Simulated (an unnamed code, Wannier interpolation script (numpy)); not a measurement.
# CuPd: Hall response at cheaper and tighter settings

Cheaper and tighter settings are run for CuPd. Which results move, and what do they cost?

Main program and level: unnamed code; PBE, plane waves, spinors with spin–orbit coupling; Wannier interpolation.

## 1. The starting structure

It takes space group Cmmm (No. 65, orthorhombic). The conventional cell has a = 3.035 Å, b = 4.394 Å, c = 4.188 Å, α = 90.00°, β = 90.00°, γ = 90.00°. Nearest to Cu lie 4 Pd at 2.59 Å and 4 Cu at 2.67 Å. Nearest to Pd lie 4 Cu at 2.59 Å and 4 Pd at 2.67 Å. Farther neighbours are not listed.

The cell is taken from the Materials Project. The cell comes from a database of computed structures and need not be a phase that has been made.

## 2. SCF on spinors, the unnamed code

Without spin–orbit coupling the spin Hall conductivity of a non-magnetic crystal vanishes, so the run uses two-component states. It also sets the energy scale for the windows of the Wannier step. A path through the zone is solved too, as a test for the model.

input.yaml reads:

```yaml
crystal:
  lattice:
    - [1.517327, -2.19697, 0.0]
    - [1.517327, 2.19697, 0.0]
    - [0.0, 0.0, 4.187999]
  atoms:
    - { symbol: Cu, position: [0.0, 0.0, 0.0] }
    - { symbol: Pd, position: [0.5, 0.5, 0.5] }
kpoints:
  mp_grid: { grid: [7, 7, 4] }
  band_path:
    path:
      - [0.0, 0.0, 0.0]
      - [-0.5, 0.5, 0.0]
      - [-0.3692477319, 0.6307522681, 0.0]
      - [0.3692477319, 0.3692477319, 0.0]
      - [0.0, 0.0, 0.0]
      - [0.0, 0.0, 0.5]
    npoints: 15
scf:
  occupations: { method: fermi_dirac, width: 0.05 }
  n_extra_bands: 17
  max_iter: 120
hamiltonian:
  xc: pbe
magnetization:
  noncollinear: true
  spin_orbit: true
output:
  write_bands: true
  eigenvalues: true
checkpoint:
  write: ck
```

Started as:

```bash
dft run input.yaml --threads 2 --pin off --max-ram 5120MiB --backend cpu --events-out ev --progress --plain --runs-dir out
```

Numbers of over 12 decimals in the logs are rounded to 6 here.

Output:

```text
scf.n_extra_bands = 17 over 37 filled bands (N_el = 37.0): the run solves 54 bands
Engine: dft, aarch64-unknown-linux-gnu
Pseudopotentials: kind: paw_fr
Pseudopotential: Cu, paw_fr, valence charge 19, recommended cutoff 420 eV (normal), Cu.paw#standard-fr
Pseudopotential: Pd, paw_fr, valence charge 18, recommended cutoff 420 eV (normal), Pd.paw#standard-fr
Functional definition: PBE
[...]
k-point 0: bands = [... 33 lower, 16.1434, 16.4165, 16.4165, 17.1666, 17.1666, 18.2192, 18.2192, 23.8905, ... 13 higher]
  k-point 1: bands = [... 33 lower, 15.9697, 16.1851, 16.1851, 16.4278, 16.4278, 16.7269, 16.7269, 26.9165, ... 13 higher]
  k-point 2: bands = [... 33 lower, 15.7199, 15.7308, 15.7308, 15.9329, 15.9329, 16.4133, 16.4133, 31.0609, ... 13 higher]
  k-point 47: bands = [... 33 lower, 16.0750, 17.3403, 17.3403, 19.8680, 19.8680, 20.5661, 20.5661, 23.9512, ... 13 higher]
[key lines of the parts left out:]
SCF converged after 10 iterations
Magnetization: |M| = 0.0000 μB,  M = (+0.0000, +0.0000, +0.0000) μB
Free energy (F): -13600.513571 eV
Fermi energy:    17.244839 eV
```

Wall time 15 s (2 threads of Arm Neoverse V2, shared host); peak memory 0.45 GiB.

This step gave:

```yaml
fermi_energy: 17.24 eV
```

The run, held to time reversal, converged; its Fermi energy lies at 17.24 eV on this program's zero.

## 3. Wannier functions

Hall sums need up to millions of k-points, far too many to solve directly. Wannier functions carry the Hamiltonian from a coarse mesh to any point. States in the frozen window are kept exactly on the mesh, and the wide outer window gives the s and p orbitals states to project on.

Trial orbitals: Cu 4s, Cu 4p, Cu 3d, Pd 5s, Pd 5p and Pd 4d (36 spinor functions). The windows are counted from the Fermi energy of the run before: outer to 42.9 eV above it, frozen to 2.0 eV.

input.yaml, the sections that differ from step 2:

```yaml
kpoints:
  mp_grid: { grid: [7, 7, 4] }
checkpoint:
  read: ck
output:
  wannier:
    kmesh: [5, 5, 3]
    projections:
      - { species: Cu, l: s, shell: 4 }
      - { species: Cu, l: p, shell: 4 }
      - { species: Cu, l: d, shell: 3 }
      - { species: Pd, l: s, shell: 5 }
      - { species: Pd, l: p, shell: 5 }
      - { species: Pd, l: d, shell: 4 }
    seedname: w
    disentanglement: { window: [9.32, 60.15], frozen_window: [9.32, 19.24] }
# crystal, scf, hamiltonian, magnetization: as in step 2
```

Output:

```text
Cu: the file doesn't list 4p, so it is added from the neutral free atom; the dataset's partial waves leave at most 7.2e-4 of an orbital's norm unspanned inside its sphere
Pd: the file doesn't list 5s, so it is added from the neutral free atom; the dataset's partial waves leave at most 7.1e-5 of an orbital's norm unspanned inside its sphere
[...]
k-point 0: bands = [... 33 lower, 16.1434, 16.4164, 16.4164, 17.1666, 17.1666, 18.2192, 18.2192, 23.8905, ... 13 higher]
  k-point 1: bands = [... 33 lower, 15.9696, 16.1851, 16.1851, 16.4278, 16.4278, 16.7269, 16.7269, 26.9165, ... 13 higher]
  k-point 2: bands = [... 33 lower, 15.7198, 15.7308, 15.7308, 15.9328, 15.9328, 16.4132, 16.4132, 31.0609, ... 13 higher]
  k-point 47: bands = [... 33 lower, 16.0750, 17.3402, 17.3402, 19.8680, 19.8680, 20.5661, 20.5661, 23.9512, ... 13 higher]
[key lines of the parts left out:]
SCF converged after 3 iterations
Magnetization: |M| = 0.0000 μB,  M = (+0.0000, +0.0000, +0.0000) μB
Free energy (F): -13600.513571 eV
Fermi energy:    17.244813 eV
```

Elapsed: 35 s, on 2 threads; peak memory 0.66 GiB.

The run wrote the overlaps, projections and energies for the next step.

## 4. Interpolation on dense meshes

Now the model is summed over the zone. Several meshes show the convergence; the finer ones use the symmetry of the state to skip equivalent points.

A script picks the subspace from the projections, lowers the spread by a short descent, and takes spin and orbital operators from the orthonormalised projections. Pairs of states closer than 0.02 eV are damped in the spin and orbital sums (the key broadening serves the optics alone). Meshes are rounded to multiples of the Wannier mesh, and the results are averaged over the point group, which imposes its zeros and equalities. The tops of the windows are set anew from the energies on the Wannier mesh. The key l_leaves_out drops the listed p shells from the orbital operator. 

berry.in reads:

```
seed = w
model = projections
fermi_energy = 17.24484
temperature = 300
threads = 2
electrons = 21
meshes = 15 15 9  35 35 21  50 50 30
reduce_mesh = true
outer_window = 9.32 59.22
frozen_window = 9.32 19.24
subspace_iterations = 15
spread_steps = 150
start = atomic
l_leaves_out = 2 5  # p shells of the metals
broadening = 0.05
bands_file = bands.tsv
path = 0 0 0  -0.5 0.5 0  -0.36924773 0.63075227 0  0.36924773 0.36924773 0  0 0 0  0 0 0.5
check_window = 1.5
```

Started as:

```bash
python berry.py berry.in
```

Output:

```text
Wannier interpolation of Berry-phase quantities

 bands 86, functions 36, k-points 75 (5 5 3), neighbours 8
 states in the outer window: 62 to 68; frozen: 20 to 24
 subspace: Omega_I = 21.7661 A^2 after 15 iterations; least singular value of the projections 4.61e-02; spread descent 150 steps; share on the trial orbitals 0.9890
 total spread 27.0999 A^2
   n      centre (A)                     spread (A^2)
   1    0.0041    0.5686    0.0533     0.7846
   2   -0.0056   -0.5642   -0.0607     0.7813
   3   -0.0014    0.0063   -0.5370     0.8430
   4   -0.0017   -0.0315    0.5333     0.8441
   5   -0.5750    0.0012    0.0040     0.7795
   6    0.5752   -0.0026   -0.0010     0.7789
[...]
sums are averaged over 16 operations of the point group (8 with time reversal)
 Fermi level of the model for 21 electrons at 300 K: 17.1595 eV (-85 meV from the typed one)

 bands on the path within 1.5 eV of the Fermi level: miss against the run's own, r.m.s. 14.4 meV, largest 99 meV (1408 levels)
 model ready after 22 s

 anomalous Hall conductivity at the Fermi level (S/cm)
   mesh            T = 0: yz          zx          xy    |  T: yz          zx          xy       seconds   points summed
   15   15    9          0.0         0.0         0.0  |         0.0         0.0         0.0       2.8      2025
   35   35   21          0.0         0.0         0.0  |         0.0         0.0         0.0       6.4      4800
   50   50   30          0.0         0.0         0.0  |         0.0         0.0         0.0      18.6     13950
 mesh 15 15 9: spin Hall z:xy x:yz y:zx     386.5     396.3     326.9; orbital    -298.7    -524.0      34.4; Nernst   0.000   0.000   0.000
 mesh 35 35 21: spin Hall z:xy x:yz y:zx     442.2     441.7     381.0; orbital    -446.1    -585.1      30.5; Nernst   0.000   0.000   0.000
 mesh 50 50 30: spin Hall z:xy x:yz y:zx     452.1     627.6     422.3; orbital    -462.4    -839.3      15.5; Nernst   0.000   0.000   0.000
 largest part removed by the averaging on the shifted mesh 15 15 9 (noise of model and mesh): ahc 2, shc 20, ohc 209

 at the Fermi level, T = 300 K: states below 20.998, density of states 0.898 /eV a cell
[...]
plasma energies xx yy zz (eV):    6.661    6.885    5.756
[...]
spin Hall conductivity ((hbar/e) S/cm); rows current, columns field
   x         0.0        0.0        0.0
             0.0        0.0      627.6
             0.0     -618.9        0.0
   y         0.0        0.0     -458.6
             0.0        0.0        0.0
           422.3        0.0        0.0
   z         0.0      452.1        0.0
          -456.3        0.0        0.0
             0.0        0.0        0.0
 orbital (atom-centred) Hall conductivity ((hbar/e) S/cm); rows current, columns field
   x         0.0        0.0        0.0
             0.0        0.0     -839.3
             0.0      206.0        0.0
   y         0.0        0.0      381.9
             0.0        0.0        0.0
            15.5        0.0        0.0
   z         0.0     -462.4        0.0
           178.1        0.0        0.0
             0.0        0.0        0.0
[...]
done after 50 s
```

Wall time 50 s (2 threads); peak memory 0.4 GiB; 81 s of CPU time.

Counting electrons on the dense mesh moves the Fermi energy by -85 meV from the typed one; the mesh and smearing of the self-consistent run and the miss of the model all enter. All sums of the script use the moved value.

The model follows the run's bands within 1.5 eV of the Fermi energy to 14 meV r.m.s. and 99 meV at worst, inside the 50 and 400 meV that were set as limits.

On the meshes from coarse to fine the spin Hall component z:xy at 300 K reads 386, 442 and 452 (hbar/e) S/cm. The last step changes it by about 2 %.

T = 300 K, mesh [50, 50, 30]. Table of spin Hall conductivity by shift of the Fermi energy, zero at the neutral filling; values in (hbar/e) S/cm:

```csv
shift of the Fermi energy (eV),z:xy,x:yz,y:zx
-1.50,227,360,-239
-1.35,289,560,478
-1.20,254,924,902
-1.05,559,1105,1166
-0.95,831,1511,1041
-0.80,1193,1579,772
-0.65,1298,1349,864
-0.50,1298,947,608
-0.35,906,817,584
-0.20,673,798,484
-0.05,490,704,438
0.00,452,628,422
0.05,412,553,415
0.20,332,422,410
0.35,298,317,412
0.50,244,264,457
0.65,186,214,364
0.80,150,178,318
0.95,128,150,190
1.05,117,124,167
1.20,116,61.3,39.2
1.35,119,81.2,64.1
1.50,111,80.8,60.3
```

## 5. The state with spin–orbit coupling, the unnamed code

The chain is run anew with the self-consistent mesh, the Wannier mesh and the top of the frozen window raised together, so their effects aren't told apart.

input.yaml, the sections that differ from step 3:

```yaml
kpoints:
  mp_grid: { grid: [8, 8, 5] }
  band_path:
    path:
      - [0.0, 0.0, 0.0]
      - [-0.5, 0.5, 0.0]
      - [-0.3692477319, 0.6307522681, 0.0]
      - [0.3692477319, 0.3692477319, 0.0]
      - [0.0, 0.0, 0.0]
      - [0.0, 0.0, 0.5]
    npoints: 15
output:
  write_bands: true
  eigenvalues: true
checkpoint:
  write: ck
# crystal, scf, hamiltonian, magnetization: as in step 3
```

Started as:

```bash
dft run input.yaml --threads 2 --pin off --max-ram 5120MiB --backend cpu --events-out ev --progress --plain --runs-dir out
```

Output:

```text
[...]
Crystal: 2 atoms, lattice volume = 27.922 Å³
Basis set: ecut = 420 eV, 543 PW (Γ)
Bands: 54, of which v1, the nominal top of the filled ones, is band 37 counted from 1 (36 counted from 0)
Symmetry: 8 space group operations + 8 with time reversal
[...]
k-points: 63 of 320
Projection manifold: j_resolved (fully-relativistic pseudo-atomic orbitals)
[...]
k-point 0: bands = [... 33 lower, 16.1458, 16.4396, 16.4396, 17.1468, 17.1468, 18.2101, 18.2101, 23.8880, ... 13 higher]
  k-point 1: bands = [... 33 lower, 16.0334, 16.3943, 16.3943, 16.7394, 16.7394, 16.8705, 16.8705, 26.0115, ... 13 higher]
  k-point 2: bands = [... 33 lower, 15.7011, 15.8319, 15.8319, 16.1192, 16.1192, 16.4498, 16.4498, 29.8097, ... 13 higher]
  k-point 62: bands = [... 33 lower, 16.1350, 17.6569, 17.6569, 20.7456, 20.7456, 21.7769, 21.7769, 22.9820, ... 13 higher]
[key lines of the parts left out:]
SCF converged after 10 iterations
Magnetization: |M| = 0.0000 μB,  M = (+0.0000, +0.0000, +0.0000) μB
Free energy (F): -13600.507854 eV
Fermi energy:    17.128107 eV
```

The job ended after 16 s (2 threads; peak memory 0.49 GiB).

This step gave:

* Fermi energy: 17.13 eV

The run, held to time reversal, converged; its Fermi energy lies at 17.13 eV on this program's zero.

Against the run before, the free energy moves by 2.9 meV an atom.

## 6. Wannier functions

The Wannier step is made anew for this run.

Trial orbitals: Cu 4s, Cu 4p, Cu 3d, Pd 5s, Pd 5p and Pd 4d (36 spinor functions). The windows are counted from the Fermi energy of the run before: outer to 42.9 eV above it, frozen to 3.0 eV.

input.yaml, the sections that differ from step 5:

```yaml
kpoints:
  mp_grid: { grid: [8, 8, 5] }
checkpoint:
  read: ck
output:
  wannier:
    kmesh: [6, 6, 4]
    projections:
      - { species: Cu, l: s, shell: 4 }
      - { species: Cu, l: p, shell: 4 }
      - { species: Cu, l: d, shell: 3 }
      - { species: Pd, l: s, shell: 5 }
      - { species: Pd, l: p, shell: 5 }
      - { species: Pd, l: d, shell: 4 }
    seedname: w
    disentanglement: { window: [9.31, 60.04], frozen_window: [9.31, 20.13] }
# crystal, scf, hamiltonian, magnetization: as in step 5
```

Output:

```text
[...]
Crystal: 2 atoms, lattice volume = 27.922 Å³
Basis set: ecut = 420 eV, 543 PW (Γ)
Bands: 54, of which v1, the nominal top of the filled ones, is band 37 counted from 1 (36 counted from 0)
Symmetry: 8 space group operations + 8 with time reversal
[...]
k-points: 63 of 320
Projection manifold: j_resolved (fully-relativistic pseudo-atomic orbitals)
[...]
k-point 0: bands = [... 33 lower, 16.1458, 16.4396, 16.4396, 17.1468, 17.1468, 18.2101, 18.2101, 23.8880, ... 13 higher]
  k-point 1: bands = [... 33 lower, 16.0334, 16.3943, 16.3943, 16.7394, 16.7394, 16.8705, 16.8705, 26.0114, ... 13 higher]
  k-point 2: bands = [... 33 lower, 15.7011, 15.8319, 15.8319, 16.1192, 16.1192, 16.4498, 16.4498, 29.8097, ... 13 higher]
  k-point 62: bands = [... 33 lower, 16.1350, 17.6569, 17.6569, 20.7456, 20.7456, 21.7769, 21.7769, 22.9820, ... 13 higher]
[key lines of the parts left out:]
SCF converged after 3 iterations
Magnetization: |M| = 0.0000 μB,  M = (+0.0000, +0.0000, +0.0000) μB
Free energy (F): -13600.507854 eV
Fermi energy:    17.128103 eV
```

It took 65 s on 2 threads; peak memory 1 GiB; 2.1 min of CPU time.

The run wrote the overlaps, projections and energies for the next step.

## 7. Interpolation on dense meshes

The script again builds its own model from the overlaps and sums it.

berry.in reads:

```
seed = w
model = projections
fermi_energy = 17.12811
temperature = 300
threads = 2
electrons = 21
meshes = 18 18 12  30 30 20  48 48 32
reduce_mesh = true
outer_window = 9.31 58.86
frozen_window = 9.31 20.13
subspace_iterations = 15
spread_steps = 150
start = atomic
l_leaves_out = 2 5  # p shells of the metals
broadening = 0.2
bands_file = bands.tsv
path = 0 0 0  -0.5 0.5 0  -0.36924773 0.63075227 0  0.36924773 0.36924773 0  0 0 0  0 0 0.5
check_window = 1.5
```

Started as:

```bash
python berry.py berry.in
```

Output:

```text
Wannier interpolation of Berry-phase quantities

 bands 86, functions 36, k-points 144 (6 6 4), neighbours 8
 states in the outer window: 60 to 68; frozen: 20 to 24
 subspace: Omega_I = 22.5547 A^2 after 15 iterations; least singular value of the projections 4.57e-02; spread descent 45 steps; share on the trial orbitals 0.9907
 total spread 36.7623 A^2
   n      centre (A)                     spread (A^2)
   1    0.0000    0.0000    0.0000     1.3040
   2    0.0000    0.0000    0.0000     1.3040
   3    0.0000    0.0000    0.0000     1.5492
   4    0.0000    0.0000    0.0000     1.5492
   5    0.0000    0.0000    0.0000     1.5216
   6    0.0000    0.0000    0.0000     1.5216
[...]
sums are averaged over 16 operations of the point group (8 with time reversal)
 Fermi level of the model for 21 electrons at 300 K: 17.1844 eV (+56 meV from the typed one)

 bands on the path within 1.5 eV of the Fermi level: miss against the run's own, r.m.s. 4.7 meV, largest 30 meV (1360 levels)
 model ready after 19 s

 anomalous Hall conductivity at the Fermi level (S/cm)
   mesh            T = 0: yz          zx          xy    |  T: yz          zx          xy       seconds   points summed
   18   18   12          0.0         0.0         0.0  |         0.0         0.0         0.0       5.5      3888
   30   30   20          0.0         0.0         0.0  |         0.0         0.0         0.0       5.5      3888
   48   48   32          0.0         0.0         0.0  |         0.0         0.0         0.0      19.9     15120
 mesh 18 18 12: spin Hall z:xy x:yz y:zx     432.3     568.9     401.1; orbital    -384.0    -457.8     168.6; Nernst   0.000   0.000   0.000
 mesh 30 30 20: spin Hall z:xy x:yz y:zx     431.6     598.3     571.2; orbital    -320.4    -905.1     178.8; Nernst   0.000   0.000   0.000
 mesh 48 48 32: spin Hall z:xy x:yz y:zx     456.7     611.7     455.5; orbital    -386.4    -619.2     156.5; Nernst   0.000   0.000   0.000
 largest part removed by the averaging on the shifted mesh 18 18 12 (noise of model and mesh): ahc 0, shc 15, ohc 71

 at the Fermi level, T = 300 K: states below 21.002, density of states 0.864 /eV a cell
[...]
plasma energies xx yy zz (eV):    6.547    6.701    5.627
[...]
spin Hall conductivity ((hbar/e) S/cm); rows current, columns field
   x         0.0        0.0        0.0
             0.0        0.0      611.7
             0.0     -584.3        0.0
   y         0.0        0.0     -492.2
             0.0        0.0        0.0
           455.5        0.0        0.0
   z         0.0      456.7        0.0
          -466.2        0.0        0.0
             0.0        0.0        0.0
 orbital (atom-centred) Hall conductivity ((hbar/e) S/cm); rows current, columns field
   x         0.0        0.0        0.0
             0.0        0.0     -619.2
             0.0       62.7        0.0
   y         0.0        0.0      260.0
             0.0        0.0        0.0
           156.5        0.0        0.0
   z         0.0     -386.4        0.0
           108.0        0.0        0.0
             0.0        0.0        0.0
[...]
done after 50 s
```

Elapsed: 50 s, on 2 threads; peak memory 0.7 GiB; 82 s of CPU time.

Counting electrons on the dense mesh moves the Fermi energy by +56 meV from the typed one; the mesh and smearing of the self-consistent run and the miss of the model all enter. All sums of the script use the moved value.

The model follows the run's bands within 1.5 eV of the Fermi energy to 4.7 meV r.m.s. and 30 meV at worst, inside the 50 and 400 meV that were set as limits.

On the meshes from coarse to fine the spin Hall component z:xy at 300 K reads 432, 432 and 457 (hbar/e) S/cm. The last step changes it by about 5 %.

## 8. Self-consistent run, the unnamed code

The chain is run anew with the self-consistent mesh, the Wannier mesh and the top of the frozen window raised together, so their effects aren't told apart.

input.yaml, the sections that differ from step 6:

```yaml
kpoints:
  mp_grid: { grid: [11, 11, 7] }
  band_path:
    path:
      - [0.0, 0.0, 0.0]
      - [-0.5, 0.5, 0.0]
      - [-0.3692477319, 0.6307522681, 0.0]
      - [0.3692477319, 0.3692477319, 0.0]
      - [0.0, 0.0, 0.0]
      - [0.0, 0.0, 0.5]
    npoints: 15
output:
  write_bands: true
  eigenvalues: true
checkpoint:
  write: ck
# crystal, scf, hamiltonian, magnetization: as in step 6
```

Started as:

```bash
dft run input.yaml --threads 2 --pin off --max-ram 5120MiB --backend cpu --events-out ev --progress --plain --runs-dir out
```

Output:

```text
[...]
Crystal: 2 atoms, lattice volume = 27.922 Å³
Basis set: ecut = 420 eV, 543 PW (Γ)
Bands: 54, of which v1, the nominal top of the filled ones, is band 37 counted from 1 (36 counted from 0)
Symmetry: 8 space group operations + 8 with time reversal
[...]
k-points: 144 of 847
Projection manifold: j_resolved (fully-relativistic pseudo-atomic orbitals)
[...]
k-point 0: bands = [... 33 lower, 16.1433, 16.4417, 16.4417, 17.1480, 17.1480, 18.2114, 18.2114, 23.8886, ... 13 higher]
  k-point 1: bands = [... 33 lower, 16.0827, 16.4253, 16.4253, 16.9848, 16.9848, 17.3462, 17.3462, 25.0911, ... 13 higher]
  k-point 2: bands = [... 33 lower, 15.8648, 15.9629, 15.9629, 16.4017, 16.4017, 16.6051, 16.6051, 27.5939, ... 13 higher]
  k-point 143: bands = [... 33 lower, 16.1071, 17.5372, 17.5372, 20.1982, 20.1982, 21.5067, 21.5067, 23.1769, ... 13 higher]
[key lines of the parts left out:]
SCF converged after 10 iterations
Magnetization: |M| = 0.0000 μB,  M = (+0.0000, +0.0000, +0.0000) μB
Free energy (F): -13600.517477 eV
Fermi energy:    17.122983 eV
```

It took 23 s on 2 threads; peak memory 0.63 GiB.

Read from the output:

| Item | Value |
| --- | --- |
| Fermi energy | 17.12 eV |

The run, held to time reversal, converged; its Fermi energy lies at 17.12 eV on this program's zero.

Against the run before, the free energy moves by -4.8 meV an atom.

[end of part 1 of 2]

[Logs and program files are shortened in this print: banners, set-up blocks, solver, clock and traceback lines can be left out without a mark of their own.]

[Logs are printed without paths, hosts, clocks, repeated set-up lines and the standing remarks that a program may print on its own settings, such as how far it seeks lower states.]

[Hosts, paths, dates, database ids (printed as entryN), source tags and the programs' standing remarks are cut or masked in the printed files.]

[Where a cell is said to come from a database of computed structures, the database is the Materials Project.]

[Lattice constants of own cells that a recipe calls measured were typed without a cited source.]
